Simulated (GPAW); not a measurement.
**NbInO4 (P2/c): changed settings of a GW run in GPAW**

What do changed inputs do to GW on NbInO4 (P2/c)?

Method: LDA and many-body steps on it, plane waves, in GPAW 26.7.0.

## (1) The starting structure

The structure is monoclinic, space group P2/c (No. 13). Conventional cell: a = 4.835 Å, b = 5.771 Å, c = 5.144 Å, α = 90.00°, β = 91.13°, γ = 90.00°. Nb has 6 O at 1.88 to 2.15 Å nearest. In has 6 O at 2.10 to 2.23 Å nearest. Nearest to O lie 1 Nb at 1.88 Å and 2 In at 2.15 to 2.23 Å. Nearest to O lie 2 Nb at 1.98 to 2.15 Å and 1 In at 2.10 Å. Farther neighbours and most contacts between anions are not listed.

As a file:

```xyz
12
Lattice="4.8355 0.0000 0.0000 0.0000 5.7709 0.0000 -0.1014 0.0000 5.1430" Properties=species:S:1:pos:R:3 pbc="T T T"
Nb   -0.0254    1.0266    1.2857
Nb   -0.0761    4.7443    3.8572
In    2.3924    3.9386    1.2857
In    2.3417    1.8323    3.8572
O     1.1658    3.5664    4.6338
O     3.5175    3.5664    3.0807
O     3.5682    2.2045    0.5092
O     1.2166    2.2045    2.0623
O     1.0049    5.1823    2.2526
O     3.7799    5.1823    0.3189
O     3.7292    0.5886    2.8904
O     0.9541    0.5886    4.8241
```

The cell and positions come from the Crystallography Open Database and are kept as given unless a step says otherwise.

## (2) Base

This step: GPAW 26.7.0; G0W0 on LDA, plane waves, PAW.

Now the one-shot GW correction: screening in the RPA, then the self-energy of the levels asked for.

run.py reads:

```python
import json
import numpy as np
from gpaw.mpi import world
from gpaw.response.g0w0 import G0W0

gw = G0W0('full.gpw',
    filename='gw',
    kpts=[0, 3, 6, 9],
    bands=(48, 52),
    ecut=50,
    nbands=115,
    integrate_gamma='WS',
    ppa=True)
gw.calculate()
res = {mode: {k: v for k, v in r.items() if k != 'sigma_eskwn'}
       for mode, r in gw.all_results.items()}

if world.rank == 0:
    with open('result.json', 'w') as f:
        json.dump(res, f, default=lambda x: x.tolist())
```

Launch:

```
$ mpirun -n 4 gpaw python run.py
```

Numbers of over 12 decimals in the logs are rounded to 6 here.

The log of the run:

```text
Using integrator: PointIntegrator
FrequencyGridDescriptor(from 0.000+0.000j to 0.000+27.211j eV, 2 points)
Nonperiodic BCs:  [False False False]
Using integrator: PointIntegrator
FrequencyGridDescriptor(from 0.000+0.000j to 0.000+27.211j eV, 2 points)
Nonperiodic BCs:  [False False False]
  ___  _ _ _
 |   || | | |
 | | || | | |
 |__ ||_____|
 |___|

BZ k-points: Symmetries present (total): 2

  [... matrices ...]
32 k-points: 4 x 2 x 4 Monkhorst-Pack grid + [1/8,1/4,1/8]
20 k-points in the irreducible part of the Brillouin zone
       k-points in crystal coordinates                weights
   0:     0.00000000    0.00000000    0.00000000          1/32
   1:     0.00000000    0.00000000    0.25000000          2/32
   2:     0.00000000    0.00000000    0.50000000          1/32
   3:     0.00000000    0.50000000    0.00000000          1/32
   4:     0.00000000    0.50000000    0.25000000          2/32
   5:     0.00000000    0.50000000    0.50000000          1/32
   6:     0.25000000    0.00000000   -0.25000000          2/32
   7:     0.25000000    0.00000000    0.00000000          2/32
   8:     0.25000000    0.00000000    0.25000000          2/32
   9:     0.25000000    0.00000000    0.50000000          2/32
          ...
  19:     0.50000000    0.50000000    0.50000000          1/32

Distributing spins, k-points and bands (1 x 4 x 4) over 4 processes
Number of blocks: 1

Quasi particle states:
k-points (IBZ indices): [0, 3, 6, 9]
Band range: (48, 52)
  [... matrices ...]
Computational parameters:
Plane wave cut-off: 50 eV
Number of bands: 115
Coulomb cutoff: None
Broadening: 0.1 eV

fxc modes: GW
Kernel: RPA
Using Godby-Needs plasmon-pole approximation:
  Fitting energy: i*E0, E0 = 1.000 Hartree
Summing all q:

Calculating screened Coulomb potential
No Coulomb truncation
FrequencyGridDescriptor(from 0.000+0.000j to 0.000+27.211j eV, 2 points)
Removing empty qpoint cache files...

Calculating chi0 body with:
    Ground state adapter containing:
    Number of spins: 1
    Number of kpoints: 32
    Number of irreducible kpoints: 20
    Number of completely occupied states: 50
    Number of partially occupied states: 50
    Occupied states memory: 22.430419921875 M / cpu

    Linear response parametrization:
    q_c: [0.0, 0.0, 0.0]
    Number of frequency points: 2
    Planewave cutoff: 50.0
    Number of bands: 115
    Number of planewaves: 119
    Broadening (eta): 1e-06
    comm.size: 4
    kncomm.size: 4
    blockcomm.size: 1

    Memory estimate of potentially large arrays:
        chi0_wGG: 0.432159 M / cpu
Integrating chi0 body.

Symmetries of q_c:
    Direct symmetries (Uq -> q): 2
    Indirect symmetries (TUq -> q): 0
In total 2 allowed symmetries.

  [... matrices ...]
20 groups of equivalent kpoints. 37.5% reduction.

Integral kind: response function
Integrating chi0 head and wings.

Symmetries of q_c:
    Direct symmetries (Uq -> q): 2
    Indirect symmetries (TUq -> q): 0
In total 2 allowed symmetries.

  [... matrices ...]
20 groups of equivalent kpoints. 37.5% reduction.

Integral kind: response function wings

Calculating chi0 body with:
    Ground state adapter containing:
    Number of spins: 1
    Number of kpoints: 32
    Number of irreducible kpoints: 20
    Number of completely occupied states: 50
    Number of partially occupied states: 50
    Occupied states memory: 22.430419921875 M / cpu

    Linear response parametrization:
[... the further q-points ...]

Results:
f:      Occupation numbers
eps:     KS-eigenvalues [eV]
vxc:     KS vxc [eV]
exx:     Exact exchange [eV]
sigma:   Self-energies [eV]
dsigma:  Self-energy derivatives
Z:       Renormalization factors
qp:      QP-energies [eV]

k-point 0 (0): (0.000, 0.000, 0.000)                GW
band       f     eps     vxc     exx   sigma  dsigma       Z      qp
                                                                   GW
  48   1.000   4.957 -20.875 -25.784   5.090  -0.296   0.772   5.096
  49   1.000   4.994 -20.841 -25.920   5.204  -0.299   0.770   5.090
  50   0.000   8.619 -19.519 -13.612  -3.178  -0.226   0.816  10.845
  51   0.000   9.060 -19.432 -13.800  -3.087  -0.223   0.817  11.141

k-point 1 (3): (0.000, 0.500, 0.000)                GW
band       f     eps     vxc     exx   sigma  dsigma       Z      qp
                                                                   GW
  48   1.000   4.768 -20.573 -25.540   5.082  -0.299   0.770   4.856
  49   1.000   5.079 -21.656 -26.410   4.965  -0.289   0.776   5.243
[...]
k-point 2 (6): (0.250, 0.000, -0.250)                GW
band       f     eps     vxc     exx   sigma  dsigma       Z      qp
                                                                   GW
[...]
k-point 3 (9): (0.250, 0.000, 0.500)                GW
band       f     eps     vxc     exx   sigma  dsigma       Z      qp
                                                                   GW
[...]
49   1.000   4.954 -20.900 -25.824   5.082  -0.296   0.772   5.076
  50   0.000   8.371 -19.266 -13.288  -3.279  -0.219   0.820  10.584
  51   0.000   9.012 -20.151 -13.928  -3.428  -0.228   0.814  11.287
```

Run time: 4.3 min. Hardware: 4 MPI ranks of Arm Neoverse V1, shared host; peak memory 2.6 GiB; 17 min of CPU time.

Numbers from this step:

```yaml
g0w0_gap_on_the_mesh: 5.307 eV
least_direct_g0w0_gap_on_the_computed_points: 5.506 eV
z_at_the_valence_top: 0.7732
z_at_the_conduction_bottom: 0.8203
starting_gap_on_the_mesh: 3.239 eV
k_of_the_valence_top: 0.25, 0, -0.25
k_of_the_conduction_bottom: 0.25, 0, 0.5
```

The gap on the mesh goes from 3.24 eV to 5.31 eV, a correction of +2.07 eV.

## (3) Fewer bands

Changes to run.py since step 2:

```diff
@@ -10,3 +10,3 @@
     ecut=50,
-    nbands=115,
+    nbands=70,
     integrate_gamma='WS',
```

Launch:

```
$ mpirun -n 4 gpaw python run.py
```

The log of the run:

```text
Using integrator: PointIntegrator
FrequencyGridDescriptor(from 0.000+0.000j to 0.000+27.211j eV, 2 points)
Nonperiodic BCs:  [False False False]
Using integrator: PointIntegrator
FrequencyGridDescriptor(from 0.000+0.000j to 0.000+27.211j eV, 2 points)
Nonperiodic BCs:  [False False False]
  ___  _ _ _
 |   || | | |
 | | || | | |
 |__ ||_____|
 |___|

BZ k-points: Symmetries present (total): 2

  [... matrices ...]
32 k-points: 4 x 2 x 4 Monkhorst-Pack grid + [1/8,1/4,1/8]
20 k-points in the irreducible part of the Brillouin zone
       k-points in crystal coordinates                weights
   0:     0.00000000    0.00000000    0.00000000          1/32
   1:     0.00000000    0.00000000    0.25000000          2/32
   2:     0.00000000    0.00000000    0.50000000          1/32
[...]
9:     0.25000000    0.00000000    0.50000000          2/32
          ...
  19:     0.50000000    0.50000000    0.50000000          1/32

Distributing spins, k-points and bands (1 x 4 x 4) over 4 processes
Number of blocks: 1

Quasi particle states:
k-points (IBZ indices): [0, 3, 6, 9]
Band range: (48, 52)
  [... matrices ...]
Computational parameters:
Plane wave cut-off: 50 eV
Number of bands: 70
Coulomb cutoff: None
Broadening: 0.1 eV

fxc modes: GW
Kernel: RPA
Using Godby-Needs plasmon-pole approximation:
  Fitting energy: i*E0, E0 = 1.000 Hartree
Summing all q:

Calculating screened Coulomb potential
No Coulomb truncation
FrequencyGridDescriptor(from 0.000+0.000j to 0.000+27.211j eV, 2 points)
Removing empty qpoint cache files...

Calculating chi0 body with:
    Ground state adapter containing:
    Number of spins: 1
    Number of kpoints: 32
    Number of irreducible kpoints: 20
    Number of completely occupied states: 50
[...]
20 groups of equivalent kpoints. 37.5% reduction.

Integral kind: response function
Integrating chi0 head and wings.

Symmetries of q_c:
    Direct symmetries (Uq -> q): 2
    Indirect symmetries (TUq -> q): 0
In total 2 allowed symmetries.

  [... matrices ...]
20 groups of equivalent kpoints. 37.5% reduction.

Integral kind: response function wings

Calculating chi0 body with:
    Ground state adapter containing:
    Number of spins: 1
    Number of kpoints: 32
    Number of irreducible kpoints: 20
    Number of completely occupied states: 50
    Number of partially occupied states: 50
    Occupied states memory: 22.430419921875 M / cpu

    Linear response parametrization:
[... the further q-points ...]

Results:
f:      Occupation numbers
eps:     KS-eigenvalues [eV]
vxc:     KS vxc [eV]
exx:     Exact exchange [eV]
sigma:   Self-energies [eV]
dsigma:  Self-energy derivatives
Z:       Renormalization factors
qp:      QP-energies [eV]

k-point 0 (0): (0.000, 0.000, 0.000)                GW
band       f     eps     vxc     exx   sigma  dsigma       Z      qp
                                                                   GW
  48   1.000   4.957 -20.875 -25.784   5.151  -0.344   0.744   5.137
  49   1.000   4.994 -20.841 -25.920   5.246  -0.350   0.741   5.118
  50   0.000   8.619 -19.519 -13.612  -2.584  -0.253   0.798  11.271
[...]
k-point 1 (3): (0.000, 0.500, 0.000)                GW
band       f     eps     vxc     exx   sigma  dsigma       Z      qp
                                                                   GW
[...]
k-point 2 (6): (0.250, 0.000, -0.250)                GW
band       f     eps     vxc     exx   sigma  dsigma       Z      qp
                                                                   GW
[...]
k-point 3 (9): (0.250, 0.000, 0.500)                GW
band       f     eps     vxc     exx   sigma  dsigma       Z      qp
                                                                   GW
[...]
50   0.000   8.371 -19.266 -13.288  -2.643  -0.244   0.804  11.052
  51   0.000   9.012 -20.151 -13.928  -2.831  -0.259   0.794  11.705
```

The job ended after 1.8 min (4 MPI ranks; peak memory 2.6 GiB).

Numbers from this step:

```
G0W0 gap on the mesh                         : 5.739 eV
least direct G0W0 gap on the computed points : 5.923 eV
Z at the valence top                         : 0.7464
Z at the conduction bottom                   : 0.8040
starting gap on the mesh                     : 3.239 eV
k of the valence top                         : 0.25, 0, -0.25
k of the conduction bottom                   : 0.25, 0, 0.5
```

## (4) Low response cutoff

Changes to run.py since step 3:

```diff
@@ -9,4 +9,4 @@
     bands=(48, 52),
-    ecut=50,
-    nbands=70,
+    ecut=30,
+    nbands=115,
     integrate_gamma='WS',
```

Launch:

```
$ mpirun -n 4 gpaw python run.py
```

The log of the run:

```text
Using integrator: PointIntegrator
FrequencyGridDescriptor(from 0.000+0.000j to 0.000+27.211j eV, 2 points)
Nonperiodic BCs:  [False False False]
Using integrator: PointIntegrator
FrequencyGridDescriptor(from 0.000+0.000j to 0.000+27.211j eV, 2 points)
Nonperiodic BCs:  [False False False]
  ___  _ _ _
 |   || | | |
 | | || | | |
 |__ ||_____|
 |___|

BZ k-points: Symmetries present (total): 2

  [... matrices ...]
32 k-points: 4 x 2 x 4 Monkhorst-Pack grid + [1/8,1/4,1/8]
20 k-points in the irreducible part of the Brillouin zone
       k-points in crystal coordinates                weights
   0:     0.00000000    0.00000000    0.00000000          1/32
   1:     0.00000000    0.00000000    0.25000000          2/32
   2:     0.00000000    0.00000000    0.50000000          1/32
[...]
9:     0.25000000    0.00000000    0.50000000          2/32
          ...
  19:     0.50000000    0.50000000    0.50000000          1/32

Distributing spins, k-points and bands (1 x 4 x 4) over 4 processes
Number of blocks: 1

Quasi particle states:
k-points (IBZ indices): [0, 3, 6, 9]
Band range: (48, 52)
  [... matrices ...]
Computational parameters:
Plane wave cut-off: 30 eV
Number of bands: 115
Coulomb cutoff: None
Broadening: 0.1 eV

fxc modes: GW
Kernel: RPA
Using Godby-Needs plasmon-pole approximation:
  Fitting energy: i*E0, E0 = 1.000 Hartree
Summing all q:

Calculating screened Coulomb potential
No Coulomb truncation
FrequencyGridDescriptor(from 0.000+0.000j to 0.000+27.211j eV, 2 points)
Removing empty qpoint cache files...

Calculating chi0 body with:
    Ground state adapter containing:
    Number of spins: 1
    Number of kpoints: 32
    Number of irreducible kpoints: 20
    Number of completely occupied states: 50
[...]
20 groups of equivalent kpoints. 37.5% reduction.

Integral kind: response function
Integrating chi0 head and wings.

Symmetries of q_c:
    Direct symmetries (Uq -> q): 2
    Indirect symmetries (TUq -> q): 0
In total 2 allowed symmetries.

  [... matrices ...]
20 groups of equivalent kpoints. 37.5% reduction.

Integral kind: response function wings

Calculating chi0 body with:
    Ground state adapter containing:
    Number of spins: 1
    Number of kpoints: 32
    Number of irreducible kpoints: 20
    Number of completely occupied states: 50
    Number of partially occupied states: 50
    Occupied states memory: 22.430419921875 M / cpu

    Linear response parametrization:
[... the further q-points ...]

Results:
f:      Occupation numbers
eps:     KS-eigenvalues [eV]
vxc:     KS vxc [eV]
exx:     Exact exchange [eV]
sigma:   Self-energies [eV]
dsigma:  Self-energy derivatives
Z:       Renormalization factors
qp:      QP-energies [eV]

k-point 0 (0): (0.000, 0.000, 0.000)                GW
band       f     eps     vxc     exx   sigma  dsigma       Z      qp
                                                                   GW
  48   1.000   4.957 -20.875 -25.784   4.712  -0.274   0.785   4.802
  49   1.000   4.994 -20.841 -25.920   4.824  -0.278   0.783   4.794
  50   0.000   8.619 -19.519 -13.612  -3.281  -0.219   0.821  10.774
[...]
k-point 1 (3): (0.000, 0.500, 0.000)                GW
band       f     eps     vxc     exx   sigma  dsigma       Z      qp
                                                                   GW
[...]
k-point 2 (6): (0.250, 0.000, -0.250)                GW
band       f     eps     vxc     exx   sigma  dsigma       Z      qp
                                                                   GW
[...]
k-point 3 (9): (0.250, 0.000, 0.500)                GW
band       f     eps     vxc     exx   sigma  dsigma       Z      qp
                                                                   GW
[...]
50   0.000   8.371 -19.266 -13.288  -3.362  -0.213   0.824  10.527
  51   0.000   9.012 -20.151 -13.928  -3.515  -0.221   0.819  11.229
```

Wall time 4.1 min (4 MPI ranks); peak memory 2.6 GiB; 16 min of CPU time.

Numbers from this step:

* G0W0 gap on the mesh: 5.537 eV
* least direct G0W0 gap on the computed points: 5.735 eV
* Z at the valence top: 0.7865
* Z at the conduction bottom: 0.8244
* starting gap on the mesh: 3.239 eV
* k of the valence top: 0.25, 0, -0.25
* k of the conduction bottom: 0.25, 0, 0.5

## (5) Fit frequency of the plasmon pole

Changes to run.py since step 4:

```diff
@@ -9,6 +9,7 @@
     bands=(48, 52),
-    ecut=30,
+    ecut=50,
     nbands=115,
     integrate_gamma='WS',
-    ppa=True)
+    ppa=True,
+    E0=5.0)
 gw.calculate()
```

Launch:

```
$ mpirun -n 4 gpaw python run.py
```

The log of the run:

```text
Using integrator: PointIntegrator
FrequencyGridDescriptor(from 0.000+0.000j to 0.000+5.000j eV, 2 points)
Nonperiodic BCs:  [False False False]
Using integrator: PointIntegrator
FrequencyGridDescriptor(from 0.000+0.000j to 0.000+5.000j eV, 2 points)
Nonperiodic BCs:  [False False False]
  ___  _ _ _
 |   || | | |
 | | || | | |
 |__ ||_____|
 |___|

BZ k-points: Symmetries present (total): 2

  [... matrices ...]
32 k-points: 4 x 2 x 4 Monkhorst-Pack grid + [1/8,1/4,1/8]
20 k-points in the irreducible part of the Brillouin zone
[...]
GW
[...]
k-point 2 (6): (0.250, 0.000, -0.250)                GW
band       f     eps     vxc     exx   sigma  dsigma       Z      qp
                                                                   GW
[...]
k-point 3 (9): (0.250, 0.000, 0.500)                GW
band       f     eps     vxc     exx   sigma  dsigma       Z      qp
                                                                   GW
[...]
50   0.000   8.371 -19.266 -13.288  -3.282  -0.283   0.779  10.471
  51   0.000   9.012 -20.151 -13.928  -3.467  -0.299   0.770  11.133
```

The job ended after 4.3 min (4 MPI ranks; peak memory 2.6 GiB).

Numbers from this step:

| Quantity | Value |
| --- | --- |
| G0W0 gap on the mesh | 5.209 eV |
| least direct G0W0 gap on the computed points | 5.393 eV |
| starting gap on the mesh | 3.239 eV |
| k of the valence top | 0.25, 0, -0.25 |
| k of the conduction bottom | 0.25, 0, 0.5 |

Against G0W0 in GPAW (4×2×4 mesh, 115 bands, screening to 50 eV, Godby-Needs plasmon pole), the gap moves by −0.097 eV.

(Continued in part 2 of 2.)

[Paths, hosts, dates, memory and timing lines, banners, echoed tables and standing remarks are left out of the program output.]

[Logs are printed without paths, hosts, clocks, repeated set-up lines and the standing remarks that a program may print on its own settings, such as how far it seeks lower states.]

[Runs of the session that timed out or met a known fault of the program may be left out.]

[Hosts, paths, dates, database ids (printed as entryN), source tags and the programs' standing remarks are cut or masked in the printed files.]
